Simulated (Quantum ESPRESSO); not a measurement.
## EuF2: parallel and opposed starts

Aim: find out which collinear order of EuF2 costs least.

Program: Quantum ESPRESSO 7.5. Level of theory: PBE; plane waves with SSSP 1.3 efficiency PBE potentials, no spin-orbit coupling. Results are calculated unless marked as measured.

The database entry behind the starting cell differs from later determinations by our own check (about 0.8 % short), so it need not match the best structure at ambient conditions.

### 1. Set-up

Symmetry: Fm-3m, No. 225, cubic system. Conventional cell: a = 5.796 Å, b = 5.796 Å, c = 5.796 Å, α = 90.00°, β = 90.00°, γ = 90.00°. Eu has 8 F at 2.51 Å nearest. Nearest to F lie 4 Eu at 2.51 Å. Farther neighbours and most contacts between anions are not listed.

The cell comes from the Crystallography Open Database.

The settings of this session are cheaper than careful work needs (see the inputs), so it shows what such settings give, not the properties of the crystal.

### 2. Start 1: ferro +

The signs are those of the starting moments on the seeded atoms, the atoms that are given a moment.

Contents of pw.in:

```
&CONTROL
  calculation = 'scf'
  prefix = 'pwscf'
  outdir = './tmp'
  pseudo_dir = './pseudo'
  disk_io = 'nowf'
/
&SYSTEM
  ibrav = 0
  celldm(1) = 8
  nat = 3
  ntyp = 2
  ecutwfc = 50
  ecutrho = 400
  nbnd = 33
  occupations = 'smearing'
  smearing = 'fd'
  degauss = 0.00367493
  nspin = 2
  starting_magnetization(1) = 0.4118
  starting_magnetization(2) = 0
/
&ELECTRONS
  conv_thr = 6d-09
  electron_maxstep = 150
  mixing_beta = 0.3
/
ATOMIC_SPECIES
Eu    151.9640 Eu.paw.z_17.atompaw.wentzcovitch.v1.2.upf
F      18.9984 f_pbe_v1.4.uspp.F.UPF
CELL_PARAMETERS alat
   0.0000000000000    0.6845532886457    0.6845532886457
   0.6845532886457    0.0000000000000    0.6845532886457
   0.6845532886457    0.6845532886457    0.0000000000000
ATOMIC_POSITIONS crystal
Eu      0.0000000000    0.0000000000    0.0000000000
F       0.2500000000    0.2500000000    0.2500000000
F       0.7500000000    0.7500000000    0.7500000000
K_POINTS automatic
4 4 4 0 0 0
```

Command:

```sh
OMP_NUM_THREADS=1 mpirun -n 2 pw.x -nk 2 -in pw.in > pw.out
```

The program printed:

```text
Program PWSCF v.7.5 starts

     file Eu.paw.z_17.atompaw.wentzcovitch.v1.2.upf: wavefunction(s)  6S 0P 5D 0D 4F 0F renormalized
     Message from routine setup:
     using ibrav=0 with symmetry is DISCOURAGED, use correct ibrav instead

     K-points division:     npool     =       2
     Subspace diagonalization in iterative solution of the eigenvalue problem:

     G-vector sticks info
     --------------------
     sticks:   dense  smooth     PW     G-vecs:    dense   smooth      PW
     Sum        1651     823    253                44375    15593    2637

     Using Slab Decomposition

     bravais-lattice index     =            0
     lattice parameter (alat)  =       8.0000  a.u.
     unit-cell volume          =     328.4897 (a.u.)^3
     number of atoms/cell      =            3
     number of atomic types    =            2
     number of electrons       =        31.00
     number of Kohn-Sham states=           33
     kinetic-energy cutoff     =      50.0000  Ry
     charge density cutoff     =     400.0000  Ry
     scf convergence threshold =      6.0E-09
     mixing beta               =       0.3000
     number of iterations used =            8  plain     mixing
     Exchange-correlation=  SLA  PW   PBX  PBC
                           (   1   4   3   4   0   0   0)

     celldm(1)=   8.000000  celldm(2)=   0.000000  celldm(3)=   0.000000
     celldm(4)=   0.000000  celldm(5)=   0.000000  celldm(6)=   0.000000

     crystal axes: (cart. coord. in units of alat)
               a(1) = (   0.000000   0.684553   0.684553 )
               a(2) = (   0.684553   0.000000   0.684553 )
               a(3) = (   0.684553   0.684553   0.000000 )

     reciprocal axes: (cart. coord. in units 2 pi/alat)
               b(1) = ( -0.730403  0.730403  0.730403 )
               b(2) = (  0.730403 -0.730403  0.730403 )
               b(3) = (  0.730403  0.730403 -0.730403 )

     PseudoPot. # 1 for Eu read from file:
     Eu.paw.z_17.atompaw.wentzcovitch.v1.2.upf
     Pseudo is Projector augmented-wave + core cor, Zval = 17.0
     Generated using ATOMPAW code
     Shape of augmentation charge: BESSEL
     Using radial grid of 1109 points,  8 beta functions with:
                l(1) =   0
                l(2) =   0
                l(3) =   1
                l(4) =   1
                l(5) =   2
                l(6) =   2
                l(7) =   3
                l(8) =   3
     Q(r) pseudized with 0 coefficients

     PseudoPot. # 2 for F  read from file:
     f_pbe_v1.4.uspp.F.UPF
     Pseudo is Ultrasoft, Zval =  7.0
     Generated by new atomic code, or converted to UPF format
     Using radial grid of  799 points,  4 beta functions with:
                l(1) =   0
                l(2) =   0
                l(3) =   1
                l(4) =   1
     Q(r) pseudized with  8 coefficients,  rinner =    0.950   0.950   0.950

     atomic species   valence    mass     pseudopotential
     Eu               17.00   151.96400     Eu( 1.00)
     F                 7.00    18.99840     F ( 1.00)

     Starting magnetic structure
     atomic species   magnetization
     Eu              0.412
     F               0.000

     48 Sym. Ops., with inversion, found

   Cartesian axes

     site n.     atom                  positions (alat units)
         1        Eu     tau(   1) = (   0.0000000   0.0000000   0.0000000  )
         2        F      tau(   2) = (   0.3422766   0.3422766   0.3422766  )
         3        F      tau(   3) = (   1.0268299   1.0268299   1.0268299  )

     number of k points=     8  Fermi-Dirac smearing, width (Ry)=  0.0037
                       cart. coord. in units 2pi/alat
        k(    1) = (   0.0000000   0.0000000   0.0000000), wk =   0.0156250
        k(    2) = (   0.1826008   0.1826008  -0.1826008), wk =   0.1250000
        k(    3) = (  -0.3652017  -0.3652017   0.3652017), wk =   0.0625000
        k(    4) = (   0.3652017   0.0000000   0.0000000), wk =   0.0937500
        k(    5) = (  -0.1826008  -0.5478025   0.5478025), wk =   0.3750000
        k(    6) = (   0.0000000  -0.3652017   0.3652017), wk =   0.1875000
        k(    7) = (  -0.7304033   0.0000000   0.0000000), wk =   0.0468750
        k(    8) = (  -0.7304033   0.3652017   0.0000000), wk =   0.0937500

     Dense  grid:    44375 G-vectors     FFT dimensions: (  50,  50,  50)

     Smooth grid:    15593 G-vectors     FFT dimensions: (  36,  36,  36)

     Generating pointlists ...
     new r_m :   0.2445 (alat units)  1.9564 (a.u.) for type    1
     new r_m :   0.2445 (alat units)  1.9564 (a.u.) for type    2

     Initial potential from superposition of free atoms

     starting charge      30.9953, renormalised to      31.0000
     Starting wfcs are   40 randomized atomic wfcs
     Checking if some PAW data can be deallocated...

     Self-consistent Calculation

     iteration #  1     ecut=    50.00 Ry     beta= 0.30
     Davidson diagonalization with overlap
     ethr =  1.00E-02,  avg # of iterations =  8.0

     total energy              =    -740.11074550 Ry
     estimated scf accuracy    <       0.74340013 Ry

     total magnetization       =     7.00 Bohr mag/cell
     absolute magnetization    =     7.15 Bohr mag/cell

     iteration #  2     ecut=    50.00 Ry     beta= 0.30
     Davidson diagonalization with overlap
     ethr =  2.40E-03,  avg # of iterations =  1.6

     total energy              =    -740.23226115 Ry
     estimated scf accuracy    <       0.13084667 Ry

     total magnetization       =     7.00 Bohr mag/cell
     absolute magnetization    =     7.14 Bohr mag/cell

     iteration #  3     ecut=    50.00 Ry     beta= 0.30
     Davidson diagonalization with overlap
     ethr =  4.22E-04,  avg # of iterations =  2.9

     total energy              =    -740.25105337 Ry
     estimated scf accuracy    <       0.03479628 Ry

     total magnetization       =     6.97 Bohr mag/cell
     absolute magnetization    =     7.04 Bohr mag/cell

     [... further iterations left out ...]

     iteration #  9     ecut=    50.00 Ry     beta= 0.30
     Davidson diagonalization with overlap
     ethr =  1.28E-07,  avg # of iterations =  1.9

     total energy              =    -740.27796553 Ry
     estimated scf accuracy    <       0.00000081 Ry

     total magnetization       =     6.97 Bohr mag/cell
     absolute magnetization    =     7.00 Bohr mag/cell

     iteration # 10     ecut=    50.00 Ry     beta= 0.30
     Davidson diagonalization with overlap
     ethr =  2.61E-09,  avg # of iterations =  2.1

     total energy              =    -740.27796588 Ry
     estimated scf accuracy    <       0.00000004 Ry

     total magnetization       =     6.97 Bohr mag/cell
     absolute magnetization    =     7.00 Bohr mag/cell

     iteration # 11     ecut=    50.00 Ry     beta= 0.30
     Davidson diagonalization with overlap
     ethr =  1.32E-10,  avg # of iterations =  3.3

     total energy              =    -740.27796593 Ry
     estimated scf accuracy    <       0.00000003 Ry

     total magnetization       =     6.97 Bohr mag/cell
     absolute magnetization    =     7.00 Bohr mag/cell

     iteration # 12     ecut=    50.00 Ry     beta= 0.30
     Davidson diagonalization with overlap
     ethr =  8.56E-11,  avg # of iterations =  2.0

     Magnetic moment per site  (integrated on atomic sphere of radius R)
     atom   1 (R=0.245)  charge= 13.6592  magn=  6.6769
     atom   2 (R=0.245)  charge=  7.2617  magn=  0.0027
     atom   3 (R=0.245)  charge=  7.2617  magn=  0.0027

     End of self-consistent calculation

     [... lines left out ...]
     the Fermi energy is    12.1117 ev

!    total energy              =    -740.27796594 Ry
     estimated scf accuracy    <          3.9E-10 Ry
     smearing contrib. (-TS)   =      -0.00061588 Ry
     internal energy E=F+TS    =    -740.27735006 Ry

     The total energy is F=E-TS. E is the sum of the following terms:
     one-electron contribution =    -121.20491904 Ry
     hartree contribution      =      84.58630382 Ry
     xc contribution           =     -40.32008715 Ry
     ewald contribution        =    -206.59978236 Ry
     one-center paw contrib.   =    -456.73886534 Ry

     total magnetization       =     6.97 Bohr mag/cell
     absolute magnetization    =     7.00 Bohr mag/cell

     convergence has been achieved in  12 iterations

=------------------------------------------------------------------------------=
   JOB DONE.
=------------------------------------------------------------------------------=
```

Wall time 49 s (2 MPI ranks of Arm Neoverse V1, shared host); peak memory 0.58 GiB; 99 s of CPU time.

Spin moment in the atom's sphere by atom:

```
atom  spin moment in the atom's sphere (μB)
 Eu1                                   6.68
  F2                                   0.00
  F3                                   0.00
```

Numbers from this step:

```
smearing term TS       : 0.008379 eV
magnetization          : 6.97 μB
absolute magnetization : 7.002 μB
final state            : ferromagnetic
```

### 3. Run 2, typed as antiferro q=(0,1/2,1/2) +−

The cell is doubled to 6 atoms to hold this order. The wavevector q is in fractions of the reciprocal vectors of the crystal's primitive cell, as the cells of these inputs are built from it; moments change sign between cells as cos(2π q·R).

Contents of pw.in:

```
&CONTROL
  calculation = 'scf'
  prefix = 'pwscf'
  outdir = './tmp'
  pseudo_dir = './pseudo'
  disk_io = 'nowf'
/
&SYSTEM
  ibrav = 0
  celldm(1) = 8
  nat = 6
  ntyp = 3
  ecutwfc = 50
  ecutrho = 400
  nbnd = 48
  occupations = 'smearing'
  smearing = 'fd'
  degauss = 0.00367493
  nspin = 2
  starting_magnetization(1) = 0.4118
  starting_magnetization(2) = -0.4118
  starting_magnetization(3) = 0
/
&ELECTRONS
  conv_thr = 1.2d-08
  electron_maxstep = 150
  mixing_beta = 0.3
/
ATOMIC_SPECIES
Eu1   151.9640 Eu.paw.z_17.atompaw.wentzcovitch.v1.2.upf
Eu2   151.9640 Eu.paw.z_17.atompaw.wentzcovitch.v1.2.upf
F      18.9984 f_pbe_v1.4.uspp.F.UPF
CELL_PARAMETERS alat
   0.0000000000000    0.6845532886457    0.6845532886457
   1.3691065772914    0.0000000000000    1.3691065772914
   1.3691065772914    0.6845532886457    0.6845532886457
ATOMIC_POSITIONS crystal
Eu1     0.0000000000    0.0000000000    0.0000000000
Eu2     0.0000000000    0.5000000000    0.0000000000
F       0.2500000000    0.0000000000    0.2500000000
F       0.2500000000    0.5000000000    0.2500000000
F       0.7500000000    0.0000000000    0.7500000000
F       0.7500000000    0.5000000000    0.7500000000
K_POINTS automatic
4 2 4 0 0 0
```

The program printed:

```text
[banner, memory and clock lines left out]
Program PWSCF v.7.5 starts

     file Eu.paw.z_17.atompaw.wentzcovitch.v1.2.upf: wavefunction(s)  6S 0P 5D 0D 4F 0F renormalized
     file Eu.paw.z_17.atompaw.wentzcovitch.v1.2.upf: wavefunction(s)  6S 0P 5D 0D 4F 0F renormalized
     Message from routine setup:
     using ibrav=0 with symmetry is DISCOURAGED, use correct ibrav instead

     bravais-lattice index     =            0
     lattice parameter (alat)  =       8.0000  a.u.
     unit-cell volume          =     656.9794 (a.u.)^3
     number of atoms/cell      =            6
     number of atomic types    =            3
     number of electrons       =        62.00
     number of Kohn-Sham states=           48
     kinetic-energy cutoff     =      50.0000  Ry
     charge density cutoff     =     400.0000  Ry
     scf convergence threshold =      1.2E-08
     mixing beta               =       0.3000
     number of iterations used =            8  plain     mixing
     Exchange-correlation=  SLA  PW   PBX  PBC
                           (   1   4   3   4   0   0   0)

     celldm(1)=   8.000000  celldm(2)=   0.000000  celldm(3)=   0.000000
     celldm(4)=   0.000000  celldm(5)=   0.000000  celldm(6)=   0.000000

     crystal axes: (cart. coord. in units of alat)
               a(1) = (   0.000000   0.684553   0.684553 )
               a(2) = (   1.369107   0.000000   1.369107 )
               a(3) = (   1.369107   0.684553   0.684553 )

     reciprocal axes: (cart. coord. in units 2 pi/alat)
               b(1) = ( -0.730403  0.730403  0.730403 )
               b(2) = (  0.000000 -0.730403  0.730403 )
               b(3) = (  0.730403  0.730403 -0.730403 )

     PseudoPot. # 1 for Eu read from file:
     Eu.paw.z_17.atompaw.wentzcovitch.v1.2.upf
     Pseudo is Projector augmented-wave + core cor, Zval = 17.0

     PseudoPot. # 2 for Eu read from file:
     Eu.paw.z_17.atompaw.wentzcovitch.v1.2.upf
     Pseudo is Projector augmented-wave + core cor, Zval = 17.0

     PseudoPot. # 3 for F  read from file:
     f_pbe_v1.4.uspp.F.UPF
     Pseudo is Ultrasoft, Zval =  7.0

     atomic species   valence    mass     pseudopotential
     Eu1              17.00   151.96400     Eu( 1.00)
     Eu2              17.00   151.96400     Eu( 1.00)
     F                 7.00    18.99840     F ( 1.00)

     Starting magnetic structure
     atomic species   magnetization
     Eu1             0.412
     Eu2            -0.412
     F               0.000

     16 Sym. Ops., with inversion, found

   Cartesian axes

     site n.     atom                  positions (alat units)
         1        Eu1    tau(   1) = (   0.0000000   0.0000000   0.0000000  )
         2        Eu2    tau(   2) = (   0.6845533   0.0000000   0.6845533  )
         3        F      tau(   3) = (   0.3422766   0.3422766   0.3422766  )
         4        F      tau(   4) = (   1.0268299   0.3422766   1.0268299  )
         5        F      tau(   5) = (   1.0268299   1.0268299   1.0268299  )
         6        F      tau(   6) = (   1.7113832   1.0268299   1.7113832  )

     number of k points=    10  Fermi-Dirac smearing, width (Ry)=  0.0037
                       cart. coord. in units 2pi/alat
        k(    1) = (   0.0000000   0.0000000   0.0000000), wk =   0.0312500
        k(    2) = (   0.1826008   0.1826008  -0.1826008), wk =   0.2500000
        k(    3) = (  -0.3652017  -0.3652017   0.3652017), wk =   0.0625000
        k(    4) = (  -0.0000000   0.3652017  -0.3652017), wk =   0.0625000
        k(    5) = (  -0.3652017   0.0000000   0.0000000), wk =   0.0312500
        [... 5 further k-points ...]

     Dense  grid:    88753 G-vectors     FFT dimensions: (  50, 100,  90)

     Smooth grid:    31285 G-vectors     FFT dimensions: (  36,  72,  64)

     Generating pointlists ...
     new r_m :   0.2445 (alat units)  1.9564 (a.u.) for type    1
     new r_m :   0.2445 (alat units)  1.9564 (a.u.) for type    2
     new r_m :   0.2445 (alat units)  1.9564 (a.u.) for type    3

     Initial potential from superposition of free atoms

     starting charge      61.9906, renormalised to      62.0000
     Starting wfcs are   80 randomized atomic wfcs
     Checking if some PAW data can be deallocated...

     Self-consistent Calculation

     iteration #  1     ecut=    50.00 Ry     beta= 0.30
     Davidson diagonalization with overlap
     ethr =  1.00E-02,  avg # of iterations =  2.0

     total energy              =   -1480.20814152 Ry
     estimated scf accuracy    <       1.50146721 Ry

     total magnetization       =    -0.00 Bohr mag/cell
     absolute magnetization    =    14.16 Bohr mag/cell

     iteration #  2     ecut=    50.00 Ry     beta= 0.30
     Davidson diagonalization with overlap
     ethr =  2.42E-03,  avg # of iterations =  2.0

     total energy              =   -1480.45291265 Ry
     estimated scf accuracy    <       0.28381755 Ry

     total magnetization       =     0.00 Bohr mag/cell
     absolute magnetization    =    14.16 Bohr mag/cell

     [... further iterations left out ...]

     iteration # 17     ecut=    50.00 Ry     beta= 0.30
     Davidson diagonalization with overlap
     ethr =  1.05E-10,  avg # of iterations =  2.5

     total energy              =   -1480.55562743 Ry
     estimated scf accuracy    <       0.00000001 Ry

     total magnetization       =     0.00 Bohr mag/cell
     absolute magnetization    =    13.92 Bohr mag/cell

     iteration # 18     ecut=    50.00 Ry     beta= 0.30
     Davidson diagonalization with overlap
     ethr =  2.20E-11,  avg # of iterations =  2.2

     Magnetic moment per site  (integrated on atomic sphere of radius R)
     atom   1 (R=0.245)  charge= 13.6611  magn=  6.6741
     atom   2 (R=0.245)  charge= 13.6611  magn= -6.6741
     atom   3 (R=0.245)  charge=  7.2619  magn= -0.0000
     atom   4 (R=0.245)  charge=  7.2619  magn=  0.0000
     atom   5 (R=0.245)  charge=  7.2619  magn= -0.0000
     atom   6 (R=0.245)  charge=  7.2619  magn=  0.0000

     End of self-consistent calculation

     [... lines left out ...]
     the Fermi energy is    12.1333 ev

!    total energy              =   -1480.55562743 Ry
     estimated scf accuracy    <          1.2E-09 Ry
     smearing contrib. (-TS)   =      -0.00122676 Ry
     internal energy E=F+TS    =   -1480.55440067 Ry

     The total energy is F=E-TS. E is the sum of the following terms:
     one-electron contribution =    -242.44817078 Ry
     hartree contribution      =     169.21157707 Ry
     xc contribution           =     -80.64509797 Ry
     ewald contribution        =    -413.19956471 Ry
     one-center paw contrib.   =    -913.47314428 Ry

     total magnetization       =     0.00 Bohr mag/cell
     absolute magnetization    =    13.92 Bohr mag/cell

     convergence has been achieved in  18 iterations
```

Wall time 4 min (2 MPI ranks); peak memory 1.1 GiB.

Spin moment in the atom's sphere by atom:

```
atom  spin moment in the atom's sphere (μB)
 Eu1                                   6.67
 Eu2                                  -6.67
  F3                                   0.00
  F4                                   0.00
  F5                                   0.00
  F6                                   0.00
```

Numbers from this step:

- smearing term TS: 0.01669 eV
- magnetization: 0 μB
- absolute magnetization: 13.92 μB
- final state: antiferromagnetic

(Part 1 of 2 ends here.)

[Logs and program files are shortened in this print: banners, set-up blocks, solver, clock and traceback lines can be left out without a mark of their own.]

[Logs are printed without paths, hosts, clocks, repeated set-up lines and the standing remarks that a program may print on its own settings, such as how far it seeks lower states.]

[Hosts, paths, dates, database ids (printed as entryN), source tags and the programs' standing remarks are cut or masked in the printed files.]

[Where a cell is said to come from a database of computed structures, the database is the Materials Project.]
